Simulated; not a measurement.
# Charge state −1 of C_P in BP (F-43m)

One charge state (−1) of a substitutional impurity in BP (F-43m), run in a cell of 54 host atoms with 1 P taken out and 1 C put in.

Main program and level: unnamed code; plane-wave PAW DFT, r2SCAN; relaxation and single points of a defect supercell at fixed charge in a uniform background.

### Step 1. Starting point

The cell holds 54 atoms: 27 B, 26 P and 1 C. Its edges and angles: a = 9.623 Å, b = 9.623 Å, c = 9.623 Å, α = 60.0°, β = 60.0°, γ = 60.0°. It derives from BP (space group F-43m). Nearest the centre at fractional (0.250, 0.583, 0.583): C10 at 0.00 Å, B35 at 1.96 Å, B29 at 1.96 Å, B17 at 1.96 Å, B33 at 1.96 Å, P28 at 3.21 Å, P14 at 3.21 Å, P6 at 3.21 Å. The cell carries charge −1.

Coordinates:

```xyz
54
Lattice="0.0000 6.8046 6.8046 6.8046 0.0000 6.8046 6.8046 6.8046 0.0000" Properties=species:S:1:pos:R:3 pbc="T T T"
B     0.0000    0.0000    0.0000
P     3.4023    3.4023    3.4023
B     2.2682    2.2682    0.0000
P     5.6705    5.6705    3.4023
B     4.5364    4.5364    0.0000
P     7.9386    7.9386    3.4023
B     2.2682    0.0000    2.2682
P     5.6705    3.4023    5.6705
B     4.5364    2.2682    2.2682
C     7.9386    5.6705    5.6705
B     6.8046    4.5364    2.2682
P    10.2068    7.9386    5.6705
B     4.5364    0.0000    4.5364
P     7.9386    3.4023    7.9386
B     6.8046    2.2682    4.5364
P    10.2068    5.6705    7.9386
B     9.0727    4.5364    4.5364
P    12.4750    7.9386    7.9386
B     0.0000    2.2682    2.2682
P     3.4023    5.6705    5.6705
B     2.2682    4.5364    2.2682
P     5.6705    7.9386    5.6705
B     4.5364    6.8046    2.2682
P     7.9386   10.2068    5.6705
B     2.2682    2.2682    4.5364
P     5.6705    5.6705    7.9386
B     4.5364    4.5364    4.5364
P     7.9386    7.9386    7.9386
B     6.8046    6.8046    4.5364
P    10.2068   10.2068    7.9386
B     4.5364    2.2682    6.8046
P     7.9386    5.6705   10.2068
B     6.8046    4.5364    6.8046
P    10.2068    7.9386   10.2068
B     9.0727    6.8046    6.8046
P    12.4750   10.2068   10.2068
B     0.0000    4.5364    4.5364
P     3.4023    7.9386    7.9386
B     2.2682    6.8046    4.5364
P     5.6705   10.2068    7.9386
B     4.5364    9.0727    4.5364
P     7.9386   12.4750    7.9386
B     2.2682    4.5364    6.8046
P     5.6705    7.9386   10.2068
B     4.5364    6.8046    6.8046
P     7.9386   10.2068   10.2068
B     6.8046    9.0727    6.8046
P    10.2068   12.4750   10.2068
B     4.5364    4.5364    9.0727
P     7.9386    7.9386   12.4750
B     6.8046    6.8046    9.0727
P    10.2068   10.2068   12.4750
B     9.0727    9.0727    9.0727
P    12.4750   12.4750   12.4750
```

Known beforehand: the electronic dielectric constant, 9.31, and the static one, 9.42, computed on the host (DFPT, PBEsol, on the r2SCAN cell), and a cell off the functional's own equilibrium shifts the ionic part.

The cell's shortest repeat is 9.6 Å.

### Step 2. Relaxation, r2SCAN

Random displacements of about 0.05 Å break the site symmetry at the start, so that the relaxation can reach a distorted minimum if there is one. Forces are taken on a 2×2×2 shifted mesh. The cell holds 1 electron more than the neutral one, with a uniform background that keeps it neutral on the whole.

The input, qm1.relax/input.yaml:

```yaml
crystal:
  lattice:
    - [0.0, 2.26818541, 2.26818541]
    - [2.26818541, 0.0, 2.26818541]
    - [2.26818541, 2.26818541, 0.0]
  atoms:
    - { symbol: B, position: [0.0, 0.0, 0.0] }
    - { symbol: P, position: [0.75, 0.75, 0.75] }
  supercell: [3, 3, 3]
  defects: [{ substitution: { at: 9, symbol: C } }]
total_charge: -1
basis:
  ecutwfc: 500
  xc_grid: 2
hamiltonian:
  xc: r2scan
  pseudopotentials: { kind: paw, paw: { folder: soft_1 } }
kpoints:
  mp_grid: { grid: [2, 2, 2], shift: [0.5, 0.5, 0.5] }
scf:
  occupations: { method: fixed }
  max_iter: 100
output:
  forces: true
  charged_corrections: { epsilon: 9.31, static_epsilon: 9.42 }
relax:
  f_tol: 0.02
  max_steps: 80
  random_displacement: { amplitude: 0.05, seed: 2478 }
checkpoint:
  write: "../qm1.relax.run"
  compress: false
  write_wavefunctions: true
  write_every: 100000
```

Command:

```sh
$ dft run input.yaml --threads 4 --pin off --max-ram 7536MiB --backend cpu --events-out ev --progress --plain --runs-dir out
```

Numbers of over 12 decimals in the logs are rounded to 6 here.

The log of the run:

```text
[... repeated set-up lines and file paths are left out, and long positions are rounded to six places ...]
Engine: dft, aarch64-unknown-linux-gnu
Pseudopotentials: kind: paw
Pseudopotential: B, paw, valence charge 3, recommended cutoff 500 eV (meta_gga), soft_1/B.paw
Pseudopotential: P, paw, valence charge 5, recommended cutoff 500 eV (meta_gga), soft_1/P.paw
Pseudopotential: C, paw, valence charge 4, recommended cutoff 500 eV (meta_gga), soft_1/C.paw
Functional definition: r2SCAN
  parameter k0 = 0.174
  parameter k1 = 0.065
  parameter a1 = 4.9479
  exchange = r2scan_x(k0 = k0, k1 = k1, a1 = a1)
  correlation = r2scan_c
Crystal: 54 atoms, lattice volume = 630.129 Å³
Basis set: ecut = 500 eV, 16049 PW (Γ), exchange–correlation on 144×144×144 points (8 copies of the dense FFT grid, shifted against one another)
Bands: 162, of which v1, the nominal top of the filled ones, is band 108 counted from 1 (107 counted from 0)
Symmetry: 1 space group operations
k-points: 4 of 8 (time reversal used)
Non-local potential: B, projectors of the file, l = 0: 2, l = 1: 2, l = 2: 1
Non-local potential: P, projectors of the file, l = 0: 2, l = 1: 2, l = 2: 1
Non-local potential: C, projectors of the file, l = 0: 2, l = 1: 2, l = 2: 1
PAW form: soft (Blöchl's): semilocal exchange-correlation on the pseudo side does not see the compensation charge
PAW frozen core: B, regenerated for the run's functional (the file was generated under x = pbe(κ = 0.804, μ = 0.219515), c = pbe(β = 0.066725))
PAW frozen core: P, regenerated for the run's functional (the file was generated under x = pbe(κ = 0.804, μ = 0.219515), c = pbe(β = 0.066725))
PAW frozen core: C, regenerated for the run's functional (the file was generated under x = pbe(κ = 0.804, μ = 0.219515), c = pbe(β = 0.066725))
PAW one-centre angular grid: B, 302 points (default); XC on 223 of its mesh's 2233 points in the sphere
PAW one-centre angular grid: P, 302 points (default); XC on 160 Gauss nodes
PAW one-centre angular grid: C, 302 points (default); XC on 219 of its mesh's 2255 points in the sphere
Initial density: superposition of atomic densities (chi_scale 0.1, normalization cell, long waves kept (reshape's long-wave potential 0.09 eV rms))
Initial wavefunctions: pseudopotential atomic-orbital guess
Functional: x = r2scan, c = r2scan; τ floored in thin density (d = 2e-4 eV/Å³)
SCF iter   1: F=—  HF=-24238.194708 eV  |F-HF|=—  |Δ(HF+E_count)|=         —  Δρ=8.52e-2  dr2=4.90e1  dr2_τ=5.73e0  ethr=3.10e-3  ⟨swp⟩=5.8  Hψ=2318  notcnv=0  defer=197
preconditioner: auto → Resta (q_TF=auto, 2.282 Å⁻¹)  ε∞=4.5  [insulator: Δε(μ)=2.156 eV  Ē_g=11.656 eV  n_scr=136 (ndim 8)  ℏωp=21.7 eV  f_vac=0.000  ε∞_Penn≈4.5]
SCF iter   2: F=—  HF=-24229.260892 eV  |F-HF|=—  |Δ(HF+E_count)|=    8.93e0  Δρ=4.26e-2  dr2=1.08e1  dr2_τ=2.35e-1  ethr=3.10e-3  ⟨swp⟩=3.0  Hψ=1155  notcnv=0  defer=203
SCF iter   3: F=—  HF=-24228.236922 eV  |F-HF|=—  |Δ(HF+E_count)|=    1.02e0  Δρ=8.43e-3  dr2=4.81e-1  dr2_τ=1.88e-2  ethr=3.10e-3  ⟨swp⟩=3.0  Hψ=923  notcnv=0  defer=190
SCF iter   4: F=—  HF=-24228.261581 eV  |F-HF|=—  |Δ(HF+E_count)|=   2.47e-2  Δρ=1.84e-3  dr2=2.32e-2  dr2_τ=2.32e-3  ethr=2.23e-4  ⟨swp⟩=2.0  Hψ=801  notcnv=0  defer=208
SCF iter   5: F=—  HF=-24228.263906 eV  |F-HF|=—  |Δ(HF+E_count)|=   2.32e-3  Δρ=9.23e-4  dr2=6.79e-3  dr2_τ=6.85e-4  ethr=1.07e-5  ⟨swp⟩=3.0  Hψ=860  notcnv=0  defer=208
SCF iter   6: F=—  HF=-24228.263233 eV  |F-HF|=—  |Δ(HF+E_count)|=   6.72e-4  Δρ=1.79e-4  dr2=1.85e-4  dr2_τ=8.34e-6  ethr=3.14e-6  ⟨swp⟩=2.0  Hψ=994  notcnv=0  defer=208
SCF iter   7: F=-24228.263281 eV  HF=-24228.263283 eV  |F-HF|=2.42e-6  |Δ(HF+E_count)|=   4.97e-5  Δρ=3.83e-5  dr2=8.29e-6  dr2_τ=3.07e-7  ethr=4.63e-9  ⟨swp⟩=4.8  Hψ=2521  notcnv=0
SCF 1 converged in 7 iterations: F = -24228.263281 eV  dr2 = 8.29e-6
  greatest PAW one-centre occupation: 0.766 electrons in one spin orbital (limit 2), on the P atom at site 45 (counted from 0), in its partial waves of l = 0
relax step   1: F+E_penalty+E_count = -24228.26328081 eV  Δ(F+E_penalty+E_count) = +0.000e0 eV  max|allowed force component| = 2.689e0 eV/Å  Δτ_max = 0.0000 Å  (7 SCF iters, dr2 threshold 1.00e-5 eV, accepted)
[... the SCF cycles and remarks between the steps are left out from here to the last step ...]
relax step   2: F+E_penalty+E_count = -24230.84830530 eV  Δ(F+E_penalty+E_count) = -2.585e0 eV  max|allowed force component| = 1.240e0 eV/Å  Δτ_max = 0.1951 Å  (6 SCF iters, dr2 threshold 1.00e-4 eV, accepted)
relax step   3: F+E_penalty+E_count = -24231.41391006 eV  Δ(F+E_penalty+E_count) = -5.656e-1 eV  max|allowed force component| = 1.993e-1 eV/Å  Δτ_max = 0.0722 Å  (5 SCF iters, dr2 threshold 9.61e-5 eV, accepted)
relax step   4: F+E_penalty+E_count = -24231.42676972 eV  Δ(F+E_penalty+E_count) = -1.286e-2 eV  max|allowed force component| = 3.528e-2 eV/Å  Δτ_max = 0.0222 Å  (5 SCF iters, dr2 threshold 2.48e-6 eV, accepted)
SCF iter   1: F=—  HF=-24231.427496 eV  |F-HF|=—  |Δ(HF+E_count)|=         —  Δρ=1.89e-4  dr2=2.36e-4  dr2_τ=1.06e-4  ethr=2.15e-6  ⟨swp⟩=4.8  Hψ=1293  notcnv=0  defer=208
SCF iter   2: F=—  HF=-24231.427523 eV  |F-HF|=—  |Δ(HF+E_count)|=   2.68e-5  Δρ=1.04e-4  dr2=6.11e-5  dr2_τ=4.72e-7  ethr=1.09e-7  ⟨swp⟩=3.0  Hψ=998  notcnv=0  defer=208
SCF iter   3: F=—  HF=-24231.427300 eV  |F-HF|=—  |Δ(HF+E_count)|=   2.23e-4  Δρ=1.40e-5  dr2=1.21e-6  dr2_τ=6.78e-8  ethr=2.83e-8  ⟨swp⟩=2.0  Hψ=789  notcnv=0  defer=195
SCF iter   4: F=-24231.427300 eV  HF=-24231.427300 eV  |F-HF|=2.01e-9  |Δ(HF+E_count)|=   1.41e-7  Δρ=3.44e-6  dr2=8.67e-8  dr2_τ=5.91e-9  ethr=4.63e-11  ⟨swp⟩=6.0  Hψ=2186  notcnv=0
SCF 5 converged in 4 iterations: F = -24231.427300 eV  dr2 = 8.67e-8
relax step   5: F+E_penalty+E_count = -24231.42730005 eV  Δ(F+E_penalty+E_count) = -5.303e-4 eV  max|allowed force component| = 1.439e-2 eV/Å  Δτ_max = 0.0025 Å  (4 SCF iters, accepted)
NSCF: frozen V_eff on 4 k-points
the band table was solved once a step of the walk had ended and its energy, with any forces and stress, was formed, with the checks that follow a solve (3955 applications of the Hamiltonian). They found nothing against the state; [...]
iter 1 solved again at ethr=4.02e-11 eV; its pass at ethr=3.10e-3 eV (dr2=8.68e-8 eV) is discarded
SCF iter   1: F=—  HF=-24231.427300 eV  |F-HF|=—  |Δ(HF+E_count)|=         —  Δρ=3.44e-6  dr2=8.67e-8  dr2_τ=5.91e-9  ethr=4.02e-11  ⟨swp⟩=1.0  Hψ=1812  notcnv=0
SCF iter   2: F=-24231.427300 eV  HF=-24231.427300 eV  |F-HF|=6.62e-9  |Δ(HF+E_count)|=   9.41e-9  Δρ=2.09e-6  dr2=3.07e-8  dr2_τ=5.65e-10  ethr=4.01e-11  ⟨swp⟩=4.0  Hψ=1586  notcnv=0
SCF 6 converged in 2 iterations: F = -24231.427300 eV  dr2 = 3.07e-8
NSCF: frozen V_eff on 4 k-points
the band table was solved once a step of the walk had ended and its energy, with any forces and stress, was formed, with the checks that follow a solve (2479 applications of the Hamiltonian). They found nothing against the state; [...]
SCF converged after 2 iterations
Free energy (F): -24231.427300 eV
Harris-Foulkes:  -24231.427300 eV  (|F-HF|=6.62e-9)
Internal energy: -24231.427300 eV  (E = F + TS)
E sigma→0 (E₀):  -24231.427300 eV
Fermi energy:    8.903929 eV
--- Per-component energies (eV) ---
  E_band       = 488.276468
  E_kinetic    = 3269.224689
  E_local      = -1701.697429  (includes V_loc(G=0)·N_el)
  E_nonlocal   = 1042.606293
  E_hartree    = 481.929347
  E_xc         = -2721.127304
  E_vxc        = -2944.289453  (∫ρ·V_xc dr)
  E_paw        = -16966.835201  (= ΣΔE_a)
  E_vpaw       = -275.618948  (= ΣTr[D̂ρ^β])
  E_aug_tail   = 0.000008  (compensation charges beyond the density's cutoff)
  E_vtau       = 134.192783  (kinetic-family band-sum trace: ∫τ·v_τ [+ j·A + Jᵃ·Aᵃ] dr)
  E_ewald      = -7632.643090
  E_core_change = -2.884612  (= ΣΔE_core)
  E_smearing   = -0.000000  (= −TS)
  E_closure    = 0.000000  (closes the sum)
  E_deformation_potential = -16.054587  (in the stress; not in F)
  Σ components = -24231.427300   (vs F -24231.427300, Δ=0.00e0)
--- Forces (eV/Å), atoms counted from 1 ---
  atom   1  B      0.00051606    -0.00014077     0.00059038
  atom   2  P     -0.00129981     0.00128044     0.00151497
  [... 5 atoms left out ...]
  atom   8  P     -0.00366023    -0.00209833     0.00420200
  [... 1 atom left out ...]
  atom  10  C     -0.01441381    -0.00311385     0.00473819
  [... 3 atoms left out ...]
  atom  14  P     -0.00162436    -0.00139976     0.00130152
  [... 1 atom left out ...]
  atom  16  P     -0.00220882     0.00165332    -0.00077317
  atom  17  B      0.01008041     0.00106914    -0.00228708
  [... 4 atoms left out ...]
  atom  22  P     -0.00264662     0.00216196    -0.00072824
  [... 3 atoms left out ...]
  atom  26  P     -0.00322757    -0.00249323     0.00428960
  [... 2 atoms left out ...]
  atom  29  B      0.00750234     0.00248940    -0.00201864
  [... 3 atoms left out ...]
  atom  33  B      0.00626244     0.00310938    -0.00458707
  [... 1 atom left out ...]
  atom  35  B      0.00742082    -0.00131928    -0.00443385
  [... 19 atoms left out ...]
  max |Σ_I F_I| component: 3.43e-3 eV/Å
--- Charged-cell corrections in eV (Makov–Payne, q = -1.000 e, ε = 9.420) ---
  F (periodic)     = -24231.427300  (uncorrected; the corrections below are reported, never added to it)
  E_corr1          = +0.257494  (monopole, q²α_M/2εL)
  F Makov-Payne    = -24231.169806  (F + E_corr1; no measured alignment; for a localised charge, not one spread in a band: unchecked)
  no potential alignment in this run, which stands beside a crystal: run the host's input off dft write-host-input, and read the two finished runs by dft place-levels (neither reads a slab, a wire or a sheet, whose cell leaves a vacuum)
--- Band table (eV) ---
  k-point 0: bands = ["-7.0456", "-6.0163", "-5.3741", "-5.3619", [... 154 left out ...] "15.0964", "15.5657", "15.5659", "15.6502"]
  k-point 1: bands = ["-6.7020", "-6.3508", "-6.0097", "-5.6753", [... 154 left out ...] "15.3848", "15.5553", "15.5702", "15.6316"]
  [... further k-points left out ...]
--- Relaxed structure (5 steps of the walk, 5 accepted, 0 SCFs on fresh bases) ---
  F+E_penalty+E_count = -24231.42730005 eV   max|allowed force component| = 1.439e-2 eV/Å
  atoms:
    - { symbol: B, position: [-0.000380, 0.000566, -0.000236] }
    - { symbol: P, position: [0.249579, 0.250571, 0.249730] }
    [... 5 atoms left out ...]
    - { symbol: P, position: [0.249402, 0.583798, 0.254158] }
    [... 1 atom left out ...]
    - { symbol: C, position: [0.249409, 0.583865, 0.583083] }
    [... 3 atoms left out ...]
    - { symbol: P, position: [0.249376, 0.913076, 0.254195] }
    [... 1 atom left out ...]
    - { symbol: P, position: [0.249368, 0.913046, 0.582945] }
    - { symbol: B, position: [0.029218, 0.657379, 0.656533] }
    [... 4 atoms left out ...]
    - { symbol: P, position: [0.578694, 0.255016, 0.582942] }
    [... 3 atoms left out ...]
    - { symbol: P, position: [0.578685, 0.583756, 0.254217] }
    [... 2 atoms left out ...]
    - { symbol: B, position: [0.323037, 0.363580, 0.656530] }
    [... 3 atoms left out ...]
    - { symbol: B, position: [0.323033, 0.657404, 0.362730] }
    [... 1 atom left out ...]
    - { symbol: B, position: [0.323029, 0.657353, 0.656509] }
    [... 19 atoms left out ...]
```

Wall time 2.3 min (4 threads of Arm Neoverse V1, shared host); peak memory 3 GiB; 8.9 min of CPU time.

The steps of the relaxation:

| step | energy less that of the first step (eV) | largest force component (eV/Å) |
| --- | --- | --- |
| 1 | 0.0000 | 2.6891 |
| 2 | -2.5850 | 1.2397 |
| 3 | -3.1506 | 0.1993 |
| 4 | -3.1635 | 0.0353 |
| 5 | -3.1640 | 0.0144 |

The atoms that moved most (Å, from the sites as typed, ahead of the random displacement, the mean shift of all atoms taken out):

| atom | dx | dy | dz | length |
| --- | --- | --- | --- | --- |
| B17 | -0.135 | 0.135 | 0.135 | 0.233 |
| B29 | 0.134 | -0.134 | 0.135 | 0.233 |
| B35 | -0.135 | -0.134 | -0.134 | 0.233 |
| B33 | 0.135 | 0.135 | -0.134 | 0.233 |
| P28 | -0.002 | -0.030 | -0.030 | 0.042 |
| P16 | -0.030 | -0.002 | -0.030 | 0.042 |
| P12 | -0.030 | -0.030 | -0.002 | 0.042 |
| P26 | 0.029 | 0.002 | -0.030 | 0.042 |

The largest force component ends at 0.0144 eV/Å, within the tolerance of 0.02 eV/Å. The energy fell by 3.16 eV, counted from the randomly displaced start.

Neighbours of C10 at the end:

| atom | distance (Å) |
| --- | --- |
| B17 | 1.730 |
| B29 | 1.731 |
| B33 | 1.731 |
| B35 | 1.733 |
| P46 | 3.166 |
| P4 | 3.166 |
| P8 | 3.166 |
| P48 | 3.166 |
| P6 | 3.166 |
| P52 | 3.166 |
| P14 | 3.166 |
| P22 | 3.167 |
| P26 | 3.167 |
| P12 | 3.167 |
| P16 | 3.167 |
| P28 | 3.167 |

[end of part 1 of 2]

[Logs are printed without paths, hosts, clocks, repeated set-up lines and the standing remarks that a program may print on its own settings, such as how far it seeks lower states.]

[Hosts, paths, dates, database ids (printed as entryN), source tags and the programs' standing remarks are cut or masked in the printed files.]

[A defect's name tells the site on which it was built; relaxed atoms can leave that site.]

[For some hosts the program warned that the k-mesh of the response run may be too coarse for force constants and the static dielectric constant; such warnings are not shown here.]
